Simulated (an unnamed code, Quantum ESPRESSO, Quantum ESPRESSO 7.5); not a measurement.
**The work function of Ca(111), 5 layers, level by level**

Wanted: work functions and the surface dipole of Ca(111), 5 layers at several levels, with their cost.

Program: Quantum ESPRESSO 7.5. Level of theory: plane-wave DFT, PBE, GBRV ultrasoft pseudopotentials (cross-check by the unnamed code with PAW datasets). Results are calculated unless marked as measured.

Experimental background.

“Anisotropic work function of elemental crystals” (2019, arxiv:1902.07811) quotes from earlier work for Ca (polycrystalline sample, no single face): work function, loosely compared (polycrystalline sample, no single face) 2.87 eV.

**1. The starting structure**

The cell holds 5 atoms: 5 Ca. Cell: a = 3.946 Å, b = 3.946 Å, c = 28.886 Å, α = 90.0°, β = 90.0°, γ = 60.0°. It derives from Ca. Vacuum lies along c.

**2. Relaxing the ions**

BFGS moves the free atoms until their forces fall under forc_conv_thr; those flagged 0 0 0 are held.

relax.in

```
&control
  prefix = 'relax'
  outdir = './out'
  pseudo_dir = './pseudo'
  nstep = 40
  forc_conv_thr = 0.001
  calculation = 'relax'
/
&system
  ibrav = 0
  nat = 5
  ntyp = 1
  ecutwfc = 40
  ecutrho = 200
  occupations = 'smearing'
  smearing = 'mv'
  degauss = 0.02
/
&electrons
  conv_thr = 1e-07
  mixing_beta = 0.4
  electron_maxstep = 120
  mixing_mode = 'local-TF'
/
&ions
/
ATOMIC_SPECIES
  Ca  40.0780  ca_pbe_v1.uspp.F.UPF
CELL_PARAMETERS angstrom
  3.94565583902094 0.00000000000000 0.00000000000000
  1.97282791951047 3.41703819118253 0.00000000000000
  0.00000000000000 0.00000000000000 28.88645800831245
ATOMIC_POSITIONS crystal
  Ca  0.666666666700 0.666666666700 0.276946380816
  Ca  0.000000000000 0.000000000000 0.388473190408
  Ca  0.333333333300 0.333333333300 0.500000000000 0 0 0
  Ca  0.666666666700 0.666666666700 0.611526809592
  Ca  0.000000000000 0.000000000000 0.723053619184
K_POINTS automatic
  6 6 1 0 0 0
```

Launch:

```console
$ OMP_NUM_THREADS=1 mpirun -n 4 pw.x -nk 2 -in relax.in > relax.out
```

What it wrote:

```text
Program PWSCF v.7.5 starts
[citation notice left out]

     Parallel version (MPI & OpenMP), running on       4 processor cores
     Number of MPI processes:                 4
     Threads/MPI process:                     1

     MPI processes distributed on     1 nodes
[...]
Current dimensions of program PWSCF are:
     Max number of different atomic species (ntypx) = 10
     Max number of k-points (npk) =  40000
     Max angular momentum in pseudopotentials (lmaxx) =  4
     Message from routine setup:
     using ibrav=0 with symmetry is DISCOURAGED, use correct ibrav instead

     K-points division:     npool     =       2
     R & G space division:  proc/nbgrp/npool/nimage =       2
     Subspace diagonalization in iterative solution of the eigenvalue problem:
     a serial algorithm will be used

     Parallelization info
     --------------------
     sticks:   dense  smooth     PW     G-vecs:    dense   smooth      PW
     Min         384     297     93                62692    44643    7335
     Max         385     298     94                62701    44670    7348
     Sum         769     595    187               125393    89313   14683

     Using Slab Decomposition

     bravais-lattice index     =            0
     lattice parameter (alat)  =       7.4562  a.u.
     unit-cell volume          =    2628.2092 (a.u.)^3
     number of atoms/cell      =            5
     number of atomic types    =            1
     number of electrons       =        50.00
     number of Kohn-Sham states=           30
     kinetic-energy cutoff     =      40.0000  Ry
     charge density cutoff     =     200.0000  Ry
     scf convergence threshold =      1.0E-07
     mixing beta               =       0.4000
     number of iterations used =            8  local-TF  mixing
     energy convergence thresh.=      1.0E-04
     force convergence thresh. =      1.0E-03
     Exchange-correlation= SLA  PW   PBE  PBE
                           (   1   4   3   4   0   0   0)
     nstep                     =           40

     celldm(1)=   7.456209  celldm(2)=   0.000000  celldm(3)=   0.000000
     celldm(4)=   0.000000  celldm(5)=   0.000000  celldm(6)=   0.000000

     crystal axes: (cart. coord. in units of alat)
               a(1) = (   1.000000   0.000000   0.000000 )
               a(2) = (   0.500000   0.866025   0.000000 )
               a(3) = (   0.000000   0.000000   7.321079 )

     reciprocal axes: (cart. coord. in units 2 pi/alat)
               b(1) = (  1.000000 -0.577350  0.000000 )
               b(2) = (  0.000000  1.154701  0.000000 )
               b(3) = (  0.000000  0.000000  0.136592 )

     PseudoPot. # 1 for Ca read from file:
     ./pseudo/ca_pbe_v1.uspp.F.UPF
     Pseudo is Ultrasoft + core correction, Zval = 10.0
     Generated by new atomic code, or converted to UPF format
     Using radial grid of  845 points,  6 beta functions with:
                l(1) =   0
                l(2) =   0
                l(3) =   1
                l(4) =   1
                l(5) =   2
                l(6) =   2
     Q(r) pseudized with  8 coefficients,  rinner =    1.500   1.500   1.500
                                                       1.500   1.500

     atomic species   valence    mass     pseudopotential
     Ca               10.00    40.07800     Ca( 1.00)

     12 Sym. Ops., with inversion, found ( 6 have fractional translation)

   Cartesian axes

     site n.     atom                  positions (alat units)
         1        Ca     tau(   1) = (   1.0000000   0.5773503   2.0275463  )
         2        Ca     tau(   2) = (   0.0000000   0.0000000   2.8440429  )
         3        Ca     tau(   3) = (   0.5000000   0.2886751   3.6605395  )
         4        Ca     tau(   4) = (   1.0000000   0.5773503   4.4770361  )
         5        Ca     tau(   5) = (   0.0000000   0.0000000   5.2935326  )

     number of k points=     7  Marzari-Vanderbilt smearing, width (Ry)=  0.0200
                       cart. coord. in units 2pi/alat
        k(    1) = (   0.0000000   0.0000000   0.0000000), wk =   0.0555556
        k(    2) = (   0.0000000   0.1924501   0.0000000), wk =   0.3333333
        k(    3) = (   0.0000000   0.3849002   0.0000000), wk =   0.3333333
        k(    4) = (   0.0000000  -0.5773503   0.0000000), wk =   0.1666667
        k(    5) = (   0.1666667   0.2886751   0.0000000), wk =   0.3333333
        k(    6) = (   0.1666667  -0.6735753   0.0000000), wk =   0.6666667
        k(    7) = (   0.3333333  -0.5773503   0.0000000), wk =   0.1111111

     Dense  grid:   125393 G-vectors     FFT dimensions: (  36,  36, 250)

     Smooth grid:    89313 G-vectors     FFT dimensions: (  30,  30, 225)

     Estimated max dynamical RAM per process >     154.44 MB

     Estimated total dynamical RAM >     587.16 MB

     Initial potential from superposition of free atoms

     starting charge      49.9727, renormalised to      50.0000

     negative rho (up, down):  1.960E-05 0.000E+00
     Starting wfcs are   50 randomized atomic wfcs

     total cpu time spent up to now is        0.9 secs

     per-process dynamical memory:    51.0 Mb

     Self-consistent Calculation

     iteration #  1     ecut=    40.00 Ry     beta= 0.40
     Davidson diagonalization with overlap
     ethr =  1.00E-02,  avg # of iterations =  3.0

     total cpu time spent up to now is        2.3 secs

     total energy              =    -374.54276251 Ry
     estimated scf accuracy    <       0.64086322 Ry

     iteration #  2     ecut=    40.00 Ry     beta= 0.40
[...]
total energy              =    -374.52717178 Ry
     estimated scf accuracy    <       0.49776118 Ry

     iteration #  3     ecut=    40.00 Ry     beta= 0.40
[...]
total energy              =    -374.56244712 Ry
     estimated scf accuracy    <       0.10623319 Ry

     iteration #  4     ecut=    40.00 Ry     beta= 0.40
[...]
total energy              =    -374.56702146 Ry
     estimated scf accuracy    <       0.01574470 Ry

     iteration #  5     ecut=    40.00 Ry     beta= 0.40
[...]
total energy              =    -374.56494801 Ry
     estimated scf accuracy    <       0.04304410 Ry

     iteration #  6     ecut=    40.00 Ry     beta= 0.40
[...]
total energy              =    -374.56670399 Ry
     estimated scf accuracy    <       0.00383172 Ry

[...]
NEW-OLD atomic charge density approx. for the potential

     negative rho (up, down):  1.378E-05 0.000E+00

     total cpu time spent up to now is       42.8 secs

     per-process dynamical memory:    62.7 Mb

[...]
!    total energy              =    -374.56634015 Ry
[...]
Total force =     0.003961     Total SCF correction =     0.000096
[...]
number of bfgs steps    =   3
[...]
energy             new  =    -374.5663401536 Ry
[...]
new trust radius        =       0.0067262980 bohr
[...]
!    total energy              =    -374.56638119 Ry
[...]
Total force =     0.003613     Total SCF correction =     0.000037
[...]
number of bfgs steps    =   4
[...]
energy             new  =    -374.5663811859 Ry
[...]
new trust radius        =       0.0100894469 bohr
[...]
!    total energy              =    -374.56643538 Ry
[...]
Total force =     0.003107     Total SCF correction =     0.000136
[...]
number of bfgs steps    =   5
[...]
energy             new  =    -374.5664353790 Ry
[...]
new trust radius        =       0.0151341704 bohr
[...]
!    total energy              =    -374.56650110 Ry
[...]
Total force =     0.002522     Total SCF correction =     0.000034
[...]
number of bfgs steps    =   6
[...]
energy             new  =    -374.5665011019 Ry
[...]
new trust radius        =       0.0227012556 bohr
[...]
!    total energy              =    -374.56656668 Ry
[...]
Total force =     0.001886     Total SCF correction =     0.000092
[...]
number of bfgs steps    =   7
[...]
energy             new  =    -374.5665666840 Ry
[...]
new trust radius        =       0.0281209696 bohr
[...]
!    total energy              =    -374.56659726 Ry
[...]
Total force =     0.002075     Total SCF correction =     0.000046
[...]
number of bfgs steps    =   8
[...]
energy             new  =    -374.5665972567 Ry
[...]
new trust radius        =       0.0028257454 bohr
[...]
!    total energy              =    -374.56660167 Ry
[...]
Total force =     0.002094     Total SCF correction =     0.000080
[...]
number of bfgs steps    =   9
[...]
energy             new  =    -374.5666016657 Ry
[...]
WARNING: bfgs curvature condition failed, Theta= 0.832
     new trust radius        =       0.0031083199 bohr
[...]
!    total energy              =    -374.56660739 Ry
[...]
Total force =     0.002105     Total SCF correction =     0.000072
[...]
number of bfgs steps    =  10
[...]
energy             new  =    -374.5666073930 Ry
[...]
new trust radius        =       0.0046624798 bohr
[...]
!    total energy              =    -374.56661805 Ry
[...]
Total force =     0.002086     Total SCF correction =     0.000110
[...]
number of bfgs steps    =  11
[...]
energy             new  =    -374.5666180544 Ry
[...]
new trust radius        =       0.0069937197 bohr
[...]
!    total energy              =    -374.56663710 Ry
[...]
Total force =     0.002019     Total SCF correction =     0.000110
[...]
number of bfgs steps    =  12
[...]
energy             new  =    -374.5666370954 Ry
[...]
new trust radius        =       0.0104905796 bohr
[...]
!    total energy              =    -374.56666559 Ry
[...]
Total force =     0.001937     Total SCF correction =     0.000064
[...]
number of bfgs steps    =  13
[...]
energy             new  =    -374.5666655869 Ry
[...]
new trust radius        =       0.0157358694 bohr
[...]
Self-consistent Calculation

     iteration #  1     ecut=    40.00 Ry     beta= 0.40
     Davidson diagonalization with overlap
     ethr =  1.00E-06,  avg # of iterations =  6.0

     negative rho (up, down):  1.226E-05 0.000E+00

     total cpu time spent up to now is      192.5 secs

     total energy              =    -374.56670240 Ry
     estimated scf accuracy    <       0.00015069 Ry

[...]
iteration #  9     ecut=    40.00 Ry     beta= 0.40
[...]
negative rho (up, down):  1.400E-05 0.000E+00

[...]
End of self-consistent calculation

          k = 0.0000 0.0000 0.0000 ( 11251 PWs)   bands (ev):

   -40.9932 -40.9932 -40.6390 -40.5984 -40.5980 -22.0291 -22.0290 -21.8920
   -21.8920 -21.8920 -21.8920 -21.6533 -21.5883 -21.5699 -21.5699 -21.5600
   -21.5292 -21.5292 -21.5283 -21.5283  -2.4189  -2.1030  -1.5147  -0.7511
     0.0247   1.3864   1.8059   2.2225   2.7060   3.2382

          k = 0.0000 0.1925 0.0000 ( 11287 PWs)   bands (ev):

   -40.9913 -40.9913 -40.6369 -40.5964 -40.5961 -22.0256 -22.0256 -21.9155
   -21.9155 -21.8976 -21.8976 -21.6467 -21.6017 -21.5774 -21.5759 -21.5641
   -21.5520 -21.5487 -21.5349 -21.5336  -2.0152  -1.7069  -1.1299  -0.3782
     0.3950   1.4739   1.9567   2.3336   2.7067   3.0557

          k = 0.0000 0.3849 0.0000 ( 11255 PWs)   bands (ev):

   -40.9874 -40.9874 -40.6328 -40.5925 -40.5924 -22.0187 -22.0187 -21.9622
   -21.9622 -21.9089 -21.9089 -21.6464 -21.6370 -21.5993 -21.5916 -21.5879
   -21.5748 -21.5638 -21.5462 -21.5443  -0.9015  -0.6281  -0.1081   0.5651
     1.2605   1.6830   2.0363   2.1983   2.2103   2.3435

          k = 0.0000-0.5774 0.0000 ( 11140 PWs)   bands (ev):

   -40.9855 -40.9855 -40.6308 -40.5906 -40.5905 -22.0153 -22.0153 -21.9852
   -21.9852 -21.9145 -21.9145 -21.6693 -21.6421 -21.6223 -21.5964 -21.5939
   -21.5769 -21.5664 -21.5519 -21.5496   0.4915   0.5681   0.7339   0.8634
     0.9739   1.3879   1.6455   1.9083   2.0334   2.1625

          k = 0.1667 0.2887 0.0000 ( 11247 PWs)   bands (ev):

   -40.9884 -40.9884 -40.6339 -40.5935 -40.5933 -22.0204 -22.0204 -21.9461
   -21.9461 -21.9106 -21.9105 -21.6378 -21.6301 -21.5938 -21.5834 -21.5769
   -21.5746 -21.5624 -21.5473 -21.5461  -1.2525  -0.9637  -0.4172   0.2958
     1.0370   1.6559   2.1739   2.3281   2.4608   2.5306

          k = 0.1667-0.6736 0.0000 ( 11184 PWs)   bands (ev):

   -40.9855 -40.9855 -40.6308 -40.5906 -40.5905 -22.0153 -22.0153 -21.9734
   -21.9734 -21.9266 -21.9266 -21.6571 -21.6352 -21.6127 -21.6072 -21.5920
   -21.5732 -21.5697 -21.5622 -21.5600   0.0762   0.3018   0.7400   1.2598
     1.4997   1.6108   1.8106   1.9986   2.1076   2.1965

[...]
the Fermi energy is     1.4899 ev

!    total energy              =    -374.56670521 Ry
     estimated scf accuracy    <          5.5E-10 Ry
     smearing contrib. (-TS)   =      -0.00563935 Ry
     internal energy E=F+TS    =    -374.56106586 Ry

     The total energy is F=E-TS. E is the sum of the following terms:
     one-electron contribution =   -1430.80261693 Ry
     hartree contribution      =     710.26310000 Ry
     xc contribution           =     -58.79863809 Ry
     ewald contribution        =     404.77708916 Ry

     convergence has been achieved in   9 iterations

     n
```

Wall time 3.7 min (4 MPI ranks of Arm Neoverse V2, shared host); peak memory 0.72 GiB; 15 min of CPU time.

The steps of the relaxation:

| step | energy less that of the first step (eV) | largest force (eV/Å) |
| --- | --- | --- |
| 1 | 0.0000 | 0.0699 |
| 2 | -0.0003 | 0.0704 |
| 3 | -0.0006 | 0.0664 |
| 4 | -0.0010 | 0.0640 |
| 5 | -0.0015 | 0.0598 |
| 6 | -0.0023 | 0.0535 |
| 7 | -0.0031 | 0.0454 |
| 8 | -0.0040 | 0.0320 |
| 9 | -0.0045 | 0.0344 |
| 10 | -0.0045 | 0.0352 |
| 11 | -0.0046 | 0.0357 |
| 12 | -0.0047 | 0.0359 |
| 13 | -0.0050 | 0.0349 |
| 14 | -0.0054 | 0.0336 |
| 15 | -0.0059 | 0.0306 |
| 16 | -0.0066 | 0.0250 |

The atoms that moved most (Å):

| atom | dx | dy | dz | length |
| --- | --- | --- | --- | --- |
| Ca1 | 0.000 | 0.000 | 0.085 | 0.085 |
| Ca5 | 0.000 | 0.000 | -0.085 | 0.085 |

Final coordinates:

```xyz
5
Lattice="3.9457 0.0000 0.0000 1.9728 3.4170 0.0000 0.0000 0.0000 28.8865" Properties=species:S:1:pos:R:3
Ca    3.9457    2.2780    8.0849
Ca    0.0000    0.0000   11.2218
Ca    1.9728    1.1390   14.4432
Ca    3.9457    2.2780   17.6647
Ca    0.0000    0.0000   20.8016
```

The relaxation lowers the energy by 1 meV an atom. On the free atoms the largest force ends at 0.025 eV/Å.

Numbers from this step:

| Item | Value |
| --- | --- |
| free energy | -5096.2404 eV |
| Fermi energy | 1.490 eV |

(Part 1 of 6 ends here.)

[Logs are printed without paths, hosts, clocks, repeated set-up lines and the standing remarks that a program may print on its own settings, such as how far it seeks lower states.]

[Hosts, paths, dates, database ids (printed as entryN), source tags and the programs' standing remarks are cut or masked in the printed files.]

[Maps of the electrostatic potential energy from the unnamed code leave out the sawtooth potential of an applied field or a dipole correction, so their vacuum need not be flat; planar profiles and work functions include it.]
